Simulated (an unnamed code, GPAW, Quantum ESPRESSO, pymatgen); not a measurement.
## BaGe2: relaxed cells against the measured structure

The experiment: a structure determination of BaGe2 (Zeitschrift fuer Naturforschung, Teil B. Anorganische Chemie, Organische Chemie (33,1978-41,1986) 35 397 1980; from the Crystallography Open Database) gives coordinates of symmetry I4_1/amd and, in the standard setting, a = 4.7690 Å, c = 14.7370 Å; the temperature isn't stated. Of 1 other database entry left by a screen for date, conditions and known doubts (one for each paper, copies merged, outliers from papers on other subjects dropped), 1 agrees within 0.3 % on the edges; its volume differs by -0.6 %. The calculations give a static lattice, without the thermal and zero-point expansion that the measured cell holds, so a cell somewhat smaller than measured can be the better one. How near does each level of theory come, and at what cost?

Method: plane-wave DFT, scalar-relativistic, without spin-orbit coupling; levels PBEsol, LDA, r2SCAN, r2SCAN+rVV10 and PBEsol-D3(BJ), program as each step says, in the unnamed code.

## 1. The structure

Symmetry: I4_1/amd, No. 141, tetragonal system. The conventional cell has a = 4.769 Å, b = 4.769 Å, c = 14.737 Å, α = 90.00°, β = 90.00°, γ = 90.00°. Nearest to Ba lie 12 Ge at 3.42 to 3.59 Å. Ge has 3 Ge at 2.45 to 2.68 Å and 6 Ba at 3.42 to 3.59 Å nearest. Farther neighbours are not listed.

Coordinates:

```cif
data_structure
_symmetry_space_group_name_H-M 'P 1'
_symmetry_Int_Tables_number 1
_cell_length_a 8.1035
_cell_length_b 8.1035
_cell_length_c 8.1035
_cell_angle_alpha 145.774
_cell_angle_beta 145.774
_cell_angle_gamma 49.182
_cell_volume 167.58
loop_
_atom_site_label
_atom_site_type_symbol
_atom_site_fract_x
_atom_site_fract_y
_atom_site_fract_z
_atom_site_occupancy
Ba1 Ba 0.00000 0.00000 0.00000 1
Ba2 Ba 0.75000 0.25000 0.50000 1
Ge3 Ge 0.41678 0.41678 0.00000 1
Ge4 Ge 0.16678 0.66678 0.50000 1
Ge5 Ge 0.33322 0.83322 0.50000 1
Ge6 Ge 0.58322 0.58322 0.00000 1
```

## 2. PBEsol, the base run

The work starts with PBEsol at the base settings of this series. The cutoff is 420 eV.

File input.yaml:

```yaml
crystal:
  lattice:
    - [-2.3845, 2.3845, 7.3685]
    - [2.3845, -2.3845, 7.3685]
    - [2.3845, 2.3845, -7.3685]
  atoms:
    - { symbol: Ba, position: [0.0, 0.0, 0.0] }
    - { symbol: Ba, position: [0.75, 0.25, 0.5] }
    - { symbol: Ge, position: [0.41678, 0.41678, 0.0] }
    - { symbol: Ge, position: [0.16678, 0.66678, 0.5] }
    - { symbol: Ge, position: [0.33322, 0.83322, 0.5] }
    - { symbol: Ge, position: [0.58322, 0.58322, 0.0] }
kpoints:
  mp_grid: { grid: [10, 10, 10] }
scf:
  occupations: { method: fermi_dirac, width: 0.05 }
hamiltonian:
  xc: pbesol
  pseudopotentials: { kind: paw, paw: { folder: soft_1 }, xc_functional: pbe }
relax:
  f_tol: 0.01
  max_steps: 60
  cell: { stress_tol: 0.02 }
output:
  forces: true
  stress: true
  write_density: true
  write_potential: true
  elf: true
  volumetric_format: npy
```

Launch:

```sh
$ dft run input.yaml --threads 4 --pin off --max-ram 10240MiB --backend cpu --events-out ev --progress --plain --runs-dir out
```

Numbers of over 12 decimals in the logs are rounded to 6 here.

Output:

```text
basis.fft_grid_basis auto: the FFT boxes are laid along the combinations [[1, -1, 0], [0, 1, 0], [1, 0, 1]] of the cell's own vectors, 6.744, 8.103 and 4.769 Å long. The dense box has 48×60×32 points. Along the cell's own vectors, as sized, it would have 60×60×60, 2.34 times as many. Of the 16 symmetry operations that the crystal satisfies within crystal.symmetry.tolerance (time reversal apart; of a slab, those that  [...]
Engine: dft, aarch64-unknown-linux-gnu
Pseudopotentials: kind: paw
Pseudopotential: Ba, paw, valence charge 10, recommended cutoff 420 eV (normal), soft_1/Ba.paw
Pseudopotential: Ge, paw, valence charge 14, recommended cutoff 420 eV (normal), soft_1/Ge.paw
Functional definition: PBEsol
  exchange = pbesol_x
  correlation = pbesol_c
Crystal: 6 atoms, lattice volume = 167.584 Å³
Basis set: ecut = 420 eV, 3273 PW (Γ), FFT grids on a1−a2, a2, a1+a3, exchange–correlation on 96×120×64 points (8 copies of the dense FFT grid, shifted against one another)
Bands: 46, of which v1, the nominal top of the filled ones, is band 38 counted from 1 (37 counted from 0)
Symmetry: 16 space group operations
Space group: I41/amd (ITA 141), of the structure as read, at distance tolerance 5.5e-5 Å
k-points: 102 of 1000
Non-local potential: Ba, projectors of the file, l = 0: 3, l = 1: 2, l = 2: 2, l = 3: 2
Non-local potential: Ge, projectors of the file, l = 0: 2, l = 1: 2, l = 2: 3, l = 3: 1
PAW form: soft (Blöchl's): semilocal exchange-correlation on the pseudo side does not see the compensation charge
PAW frozen core: Ba, regenerated for the run's functional, and the local potential with it (the file was generated under x = pbe(κ = 0.804, μ = 0.219515), c = pbe(β = 0.066725))
PAW frozen core: Ge, regenerated for the run's functional, and the local potential with it (the file was generated under x = pbe(κ = 0.804, μ = 0.219515), c = pbe(β = 0.066725))
PAW one-centre angular grid: Ba, 194 points (default); XC on 64 Gauss nodes
PAW one-centre angular grid: Ge, 590 points (default); XC on 64 Gauss nodes
Initial density: superposition of atomic densities (chi_scale 0.1, normalization cell, long waves kept (reshape's long-wave potential 0.00 eV rms))
Initial wavefunctions: pseudopotential atomic-orbital guess
Functional: x = pbesol(κ = 0.804, μ = 0.123457), c = pbesol(β = 0.046)
SCF iter   1: F=—  HF=-28744.980533 eV  |F-HF|=—  |Δ(HF+E_count)|=         —  Δρ=3.75e-2  dr2=5.81e0  ethr=3.10e-3  ⟨swp⟩=8.8  Hψ=23016  notcnv=0  defer=14
preconditioner: auto → Kerker (q_TF=auto, 2.391 Å⁻¹)  [metal: Δε(μ)=0.015 eV  Ē_g=17.586 eV  σ=0.050 eV  W_gap=0.07  n_scr=32 (ndim 8)  ℏωp=24.3 eV  f_vac=0.000  D(μ)=2.12/eV (n_scr^D=10)]
SCF iter   2: F=—  HF=-28743.635491 eV  |F-HF|=—  |Δ(HF+E_count)|=    1.35e0  Δρ=2.10e-2  dr2=2.00e0  ethr=3.10e-3  ⟨swp⟩=3.0  Hψ=10424  notcnv=0  defer=168
SCF iter   3: F=—  HF=-28743.034881 eV  |F-HF|=—  |Δ(HF+E_count)|=   6.01e-1  Δρ=8.48e-3  dr2=2.86e-1  ethr=2.63e-3  ⟨swp⟩=4.6  Hψ=9535  notcnv=0  defer=168
SCF iter   4: F=—  HF=-28742.910714 eV  |F-HF|=—  |Δ(HF+E_count)|=   1.24e-1  Δρ=2.39e-3  dr2=1.48e-2  ethr=3.77e-4  ⟨swp⟩=3.9  Hψ=10087  notcnv=0  defer=166
SCF iter   5: F=—  HF=-28742.909871 eV  |F-HF|=—  |Δ(HF+E_count)|=   8.43e-4  Δρ=6.48e-4  dr2=1.03e-3  ethr=1.95e-5  ⟨swp⟩=2.2  Hψ=7294  notcnv=0  defer=170
SCF iter   6: F=—  HF=-28742.909832 eV  |F-HF|=—  |Δ(HF+E_count)|=   3.82e-5  Δρ=1.64e-4  dr2=7.27e-5  ethr=1.35e-6  ⟨swp⟩=2.5  Hψ=8396  notcnv=0  defer=170
SCF iter   7: F=—  HF=-28742.909748 eV  |F-HF|=—  |Δ(HF+E_count)|=   8.48e-5  Δρ=3.53e-5  dr2=3.29e-6  ethr=9.57e-8  ⟨swp⟩=2.0  Hψ=8395  notcnv=0  defer=170
SCF iter   8: F=—  HF=-28742.909748 eV  |F-HF|=—  |Δ(HF+E_count)|=   7.76e-7  Δρ=1.52e-5  dr2=6.42e-7  ethr=4.33e-9  ⟨swp⟩=2.6  Hψ=7125  notcnv=0  defer=170
SCF iter   9: F=-28742.909749 eV  HF=-28742.909749 eV  |F-HF|=2.69e-10  |Δ(HF+E_count)|=   5.42e-8  Δρ=2.87e-6  dr2=1.81e-8  ethr=1.32e-10  ⟨swp⟩=6.1  Hψ=30788  notcnv=0
SCF 1 converged in 9 iterations: F = -28742.909749 eV  dr2 = 1.81e-8
  greatest PAW one-centre occupation: 0.998 electrons in one spin orbital (limit 2), on the Ge atom at site 5 (counted from 0), in its partial waves of l = 2
relax step   1: F+E_penalty+E_count = -28742.90974851 eV  Δ(F+E_penalty+E_count) = +0.000e0 eV  max|allowed force component| = 7.605e-2 eV/Å  Δτ_max = 0.0000 Å  P = -1.224 GPa  Ω = 167.584 Å³  (9 SCF iters, dr2 threshold 1.00e-7 eV, accepted)
[...]
relax step   2: F+E_penalty+E_count = -28742.93123447 eV  Δ(F+E_penalty+E_count) = -2.149e-2 eV  max|allowed force component| = 2.521e-3 eV/Å  Δτ_max = 0.0101 Å  P = +0.014 GPa  Ω = 162.619 Å³  energy of the carried Pulay correction = +6.288e-4 eV  (6 SCF iters, dr2 threshold 6.00e-7 eV, accepted)
[...]
relax step   3: F+E_penalty+E_count = -28742.93131811 eV  Δ(F+E_penalty+E_count) = -8.363e-5 eV  max|allowed force component| = 2.667e-3 eV/Å  Δτ_max = 0.0013 Å  P = +0.003 GPa  Ω = 162.632 Å³  energy of the carried Pulay correction = +6.271e-4 eV  (5 SCF iters, dr2 threshold 2.22e-8 eV, accepted)
[...]
relax step   4: F+E_penalty+E_count = -28742.93069394 eV  Δ(F+E_penalty+E_count) = +6.242e-4 eV  max|allowed force component| = 2.712e-3 eV/Å  Δτ_max = 0.0000 Å  P = +0.002 GPa  Ω = 162.632 Å³  stress off target by 8.93e-3 GPa  SCF on the basis re-selected at this cell (its energy is not comparable with the rows above)  (6 SCF iters)
basis re-selected at this cell: Δ(F+E_penalty+E_count) = +6.242e-4 eV, ΔP = -0.000 GPa vs the last step (what re-selecting the basis moved, of the pressure what is left beyond the Pulay correction that the steps carried, after the strain that the cell walked since its last selection, with what the two solves' SCF thresholds leave and, on support functions, any second-order correction that the steps lacked; it is no measure of the basis error at this ecutwfc). The dense FFT grid was sized anew with the basis: this SCF ran on 45×54×32 points, the steps before it on 48×60×32, so part of this shift can come from that change (see relax.cell in the input reference). [rest of the remark cut]
SCF converged after 6 iterations
Free energy (F): -28742.930694 eV
Harris-Foulkes:  -28742.930694 eV  (|F-HF|=1.46e-11)
Internal energy: -28742.910881 eV  (E = F + TS)
E sigma→0 (E₀):  -28742.920787 eV
Entropy (-TS):   -0.019813 eV (-3.302 meV/atom)
Fermi energy:    9.209804 eV
--- Per-component energies (eV) ---
  E_band       = -613.360301
  E_kinetic    = 690.842963
  E_local      = -10081.063830  (includes V_loc(G=0)·N_el)
  E_nonlocal   = 1060.493526
  E_hartree    = 4737.816931
  E_xc         = -679.260207
  E_vxc        = -519.189377  (∫ρ·V_xc dr)
  E_paw        = -18103.252887  (= ΣΔE_a)
  E_vpaw       = -1240.077722  (= ΣTr[D̂ρ^β])
  E_aug_tail   = 0.000050  (compensation charges beyond the density's cutoff)
  E_ewald      = -6372.462053
  E_core_change = 3.974626  (= ΣΔE_core)
  E_smearing   = -0.019813  (= −TS)
  E_closure    = 0.000000  (closes the sum)
  Σ components = -28742.930694   (vs F -28742.930694, Δ=0.00e0)
--- Forces (eV/Å), atoms counted from 1 ---
  atom   1  Ba     0.00000000     0.00000000     0.00000000
  atom   2  Ba     0.00000000     0.00000000     0.00000000
  atom   3  Ge     0.00000000     0.00000000    -0.00271244
  atom   4  Ge     0.00000000    -0.00000000    -0.00271244
  atom   5  Ge     0.00000000     0.00000000     0.00271244
  atom   6  Ge     0.00000000    -0.00000000     0.00271244
  max |Σ_I F_I| component: 5.20e-18 eV/Å
--- Stress (GPa, compression-positive) ---
       -0.000810       0.000000       0.000000
        0.000000      -0.000810      -0.000000
        0.000000       0.000000       0.008926
  P = ⅓ Tr σ = 0.0024 GPa (0.024 kbar)
--- Band table (eV; the first three rows and the last of 102) ---
  k-point 0: bands = [... 34 lower, 7.6420, 7.9206, 7.9206, 8.4577, 10.0582, 10.1829, 11.2773, 11.6319, ... 4 higher]
  k-point 1: bands = [... 34 lower, 7.4129, 7.7651, 8.0121, 9.0956, 10.1219, 10.1749, 10.7041, 11.2340, ... 4 higher]
  k-point 2: bands = [... 34 lower, 7.5680, 8.1784, 8.4495, 9.2019, 10.1379, 10.4720, 10.6279, 10.8013, ... 4 higher]
  k-point 101: bands = [... 34 lower, 7.8811, 7.8811, 7.9259, 7.9259, 10.4128, 10.4128, 11.1604, 11.1604, ... 4 higher]
--- Relaxed structure (3 steps of the walk, 3 accepted, 1 SCFs on fresh bases) ---
  F+E_penalty+E_count = -28742.93069394 eV   max|allowed force component| = 2.712e-3 eV/Å   (the final SCF, on the basis selected at the relaxed cell)
  cell:  # Å, volume = 162.6320 Å³
    - [-2.359117, 2.359117, 7.305452]
    - [2.359117, -2.359117, 7.305452]
    - [2.359117, 2.359117, -7.305452]
  atoms:
    - { symbol: Ba, position: [0, 0, 0] }
    - { symbol: Ba, position: [0.75, 0.25, 0.5] }
    - { symbol: Ge, position: [0.416182, 0.416182, 0] }
    - { symbol: Ge, position: [0.166182, 0.666182, 0.5] }
    - { symbol: Ge, position: [0.333818, 0.833818, 0.5] }
    - { symbol: Ge, position: [0.583818, 0.583818, 0] }
```

It took 54 s on 4 threads of Arm Neoverse V1, shared host; peak memory 0.94 GiB.

The PAW files were generated with PBE; the program regenerates their frozen core and local potential for this functional.

Relaxation path:

```tsv
step	energy less that of the first step (eV)	largest force component (eV/Å)	pressure (GPa)	volume (Å³)
1	0.0000	0.0760	-1.22	167.58
2	-0.0215	0.0025	0.01	162.62
3	-0.0216	0.0027	0.00	162.63
4*	-0.0209	0.0027	0.00	162.63
```

Relaxation steps marked * repeat the geometry before them on a plane-wave basis chosen anew for their cell, so energy and pressure can jump there.

Forces are held to the 16 operations that the run works with; a distortion that breaks them can't arise in this run.

```tsv
conventional cell, symmetrised	before	after	change
a (Å)	4.769	4.718	-1.1 %
b (Å)	4.769	4.718	-1.1 %
c (Å)	14.737	14.611	-0.9 %
volume (Å³/atom)	27.93	27.11	-3.0 %
```

Final coordinates:

```xyz
6
Lattice="-2.3591 2.3591 7.3055 2.3591 -2.3591 7.3055 2.3591 2.3591 -7.3055" Properties=species:S:1:pos:R:3 pbc="T T T"
Ba    0.0000    0.0000    0.0000
Ba    0.0000    2.3591    3.6527
Ge    0.0000    0.0000    6.0808
Ge    2.3591    0.0000    2.4281
Ge    2.3591    0.0000    4.8774
Ge    0.0000    0.0000    8.5301
```

Conventional cell: a = 4.7182 Å (-1.06 %), c = 14.6109 Å (-0.86 %); volume 27.105 Å³ an atom.

PBEsol: volume error -3.0 %.

Valence density in the ac plane of the conventional cell at fractional y = 0.000, with atoms of Ba and Ge within 0.2 Å of it. It is the smooth field of the valence electrons, not physical close to the nuclei.

Ten steps, logarithmic in the rise over the least value, from '0' (0 e/Å³) to '9' (26 e/Å³), each cell a mean:
```
33320000001233
22100000000122
00000000000000
00000000000000
00001233321000
00013332332000
00012333332000
00001222210000
32100000000113
97210000001249
85210000000137
22100000000112
32100000000123
97210000001148
86211223211247
21112489721111
00001378521000
00001122210000
00001223210000
00012489721000
00011478621000
00000112110000
33210000000123
23320000001333
```
Columns run along a (4.7 Å), rows up along c (14.6 Å), edges of the conventional cell, whose origin can differ from the input's. Atoms in or near the plane, at fractional coordinates: Ba at (0.00, 0.00), Ba at (0.50, 0.75), Ge at (0.00, 0.42), Ge at (0.50, 0.17), Ge at (0.50, 0.33), Ge at (0.00, 0.58).

ELF in the ac plane of the conventional cell at fractional y = 0.000, with atoms of Ba and Ge within 0.2 Å of it. It is the smooth field of the valence electrons, not physical close to the nuclei.

Values, 24 rows by 14 columns, each cell a mean:
```
0.31 0.60 0.84 0.67 0.22 0.06 0.09 0.10 0.07 0.09 0.44 0.80 0.78 0.41
0.74 0.69 0.53 0.25 0.08 0.09 0.15 0.17 0.12 0.07 0.14 0.40 0.63 0.72
0.18 0.14 0.08 0.04 0.05 0.08 0.10 0.11 0.09 0.06 0.04 0.06 0.11 0.17
0.13 0.11 0.07 0.05 0.10 0.20 0.30 0.32 0.26 0.15 0.06 0.05 0.09 0.13
0.16 0.11 0.07 0.21 0.55 0.75 0.77 0.76 0.78 0.68 0.38 0.11 0.08 0.14
0.08 0.06 0.10 0.50 0.83 0.73 0.23 0.14 0.47 0.84 0.72 0.25 0.06 0.07
0.10 0.07 0.08 0.39 0.77 0.77 0.41 0.32 0.60 0.83 0.62 0.18 0.06 0.09
0.40 0.35 0.24 0.18 0.35 0.59 0.71 0.73 0.67 0.48 0.22 0.19 0.30 0.38
0.46 0.51 0.56 0.50 0.31 0.18 0.17 0.18 0.17 0.23 0.41 0.55 0.54 0.47
0.34 0.29 0.51 0.66 0.66 0.42 0.19 0.15 0.29 0.56 0.70 0.59 0.40 0.25
0.28 0.32 0.50 0.64 0.65 0.45 0.22 0.17 0.32 0.57 0.67 0.57 0.41 0.27
0.54 0.55 0.56 0.53 0.41 0.23 0.11 0.09 0.16 0.32 0.48 0.55 0.56 0.54
0.45 0.47 0.47 0.39 0.25 0.15 0.12 0.11 0.13 0.19 0.33 0.44 0.48 0.46
0.33 0.26 0.40 0.41 0.36 0.35 0.39 0.40 0.37 0.34 0.39 0.41 0.34 0.24
0.31 0.33 0.45 0.51 0.51 0.49 0.46 0.45 0.48 0.50 0.51 0.48 0.40 0.29
0.50 0.49 0.48 0.49 0.46 0.35 0.25 0.32 0.27 0.43 0.48 0.49 0.49 0.50
0.30 0.28 0.28 0.36 0.41 0.36 0.27 0.28 0.30 0.40 0.39 0.31 0.27 0.29
0.08 0.11 0.20 0.34 0.47 0.52 0.53 0.53 0.53 0.50 0.41 0.27 0.14 0.09
0.11 0.20 0.39 0.55 0.57 0.53 0.47 0.45 0.50 0.55 0.58 0.48 0.29 0.14
0.18 0.34 0.61 0.69 0.57 0.38 0.24 0.30 0.27 0.49 0.64 0.68 0.48 0.24
0.12 0.23 0.48 0.66 0.60 0.44 0.29 0.30 0.35 0.53 0.65 0.60 0.34 0.15
0.32 0.26 0.21 0.30 0.46 0.52 0.51 0.50 0.52 0.51 0.38 0.23 0.22 0.30
0.75 0.76 0.63 0.32 0.14 0.20 0.28 0.30 0.25 0.15 0.19 0.48 0.73 0.76
0.14 0.45 0.83 0.69 0.22 0.05 0.07 0.08 0.06 0.09 0.46 0.81 0.72 0.23
```
Columns run along a (4.7 Å), rows up along c (14.6 Å), edges of the conventional cell, whose origin can differ from the input's. Atoms in or near the plane, at fractional coordinates: Ba at (0.00, 0.00), Ba at (0.50, 0.75), Ge at (0.00, 0.42), Ge at (0.50, 0.17), Ge at (0.50, 0.33), Ge at (0.00, 0.58).

## 3. LDA

The local density approximation comes next; it usually gives cells that are too small.

Changes to input.yaml since step 2:

```diff
@@ -17,3 +17,3 @@
 hamiltonian:
-  xc: pbesol
+  xc: lda
   pseudopotentials: { kind: paw, paw: { folder: soft_1 }, xc_functional: pbe }
@@ -26,5 +26 @@
   stress: true
-  write_density: true
-  write_potential: true
-  elf: true
-  volumetric_format: npy
```

Output:

```text
[...]
Crystal: 6 atoms, lattice volume = 167.584 Å³
Basis set: ecut = 420 eV, 3273 PW (Γ), FFT grids on a1+a3, a2+a3, a3
Bands: 46, of which v1, the nominal top of the filled ones, is band 38 counted from 1 (37 counted from 0)
Symmetry: 16 space group operations
[...]
k-points: 102 of 1000
[...]
cell:  # Å, volume = 157.4527 Å³
    - [-2.333800, 2.333800, 7.227083]
    - [2.333800, -2.333800, 7.227083]
    - [2.333800, 2.333800, -7.227083]
  atoms:
    - { symbol: Ba, position: [0, 0, 0] }
    - { symbol: Ba, position: [0.75, 0.250000, 0.500000] }
    - { symbol: Ge, position: [0.416127, 0.416127, 0] }
    - { symbol: Ge, position: [0.166127, 0.666127, 0.500000] }
    - { symbol: Ge, position: [0.333873, 0.833873, 0.500000] }
    - { symbol: Ge, position: [0.583873, 0.583873, 0] }
[key lines of the parts left out:]
SCF converged after 6 iterations
Free energy (F): -28425.821579 eV
Fermi energy:    9.439808 eV
P = ⅓ Tr σ = -0.0005 GPa (-0.005 kbar)
```

The job ended after 53 s (4 threads; peak memory 0.89 GiB; 3.5 min of CPU time).

Conventional cell: a = 4.6676 Å (-2.13 %), c = 14.4542 Å (-1.92 %); volume 26.242 Å³ an atom.

LDA: volume error -6.0 %, against -3.0 % for PBEsol; the edges move by 1.07 % at most.

(Continued in part 2 of 2.)

[Logs are printed without paths, hosts, clocks, repeated set-up lines and the standing remarks that a program may print on its own settings, such as how far it seeks lower states.]

[Hosts, paths, dates, database ids (printed as entryN), source tags and the programs' standing remarks are cut or masked in the printed files.]

[Quantum ESPRESSO's closing line is left out.]

[This study's Quantum ESPRESSO runs used version 7.5.]
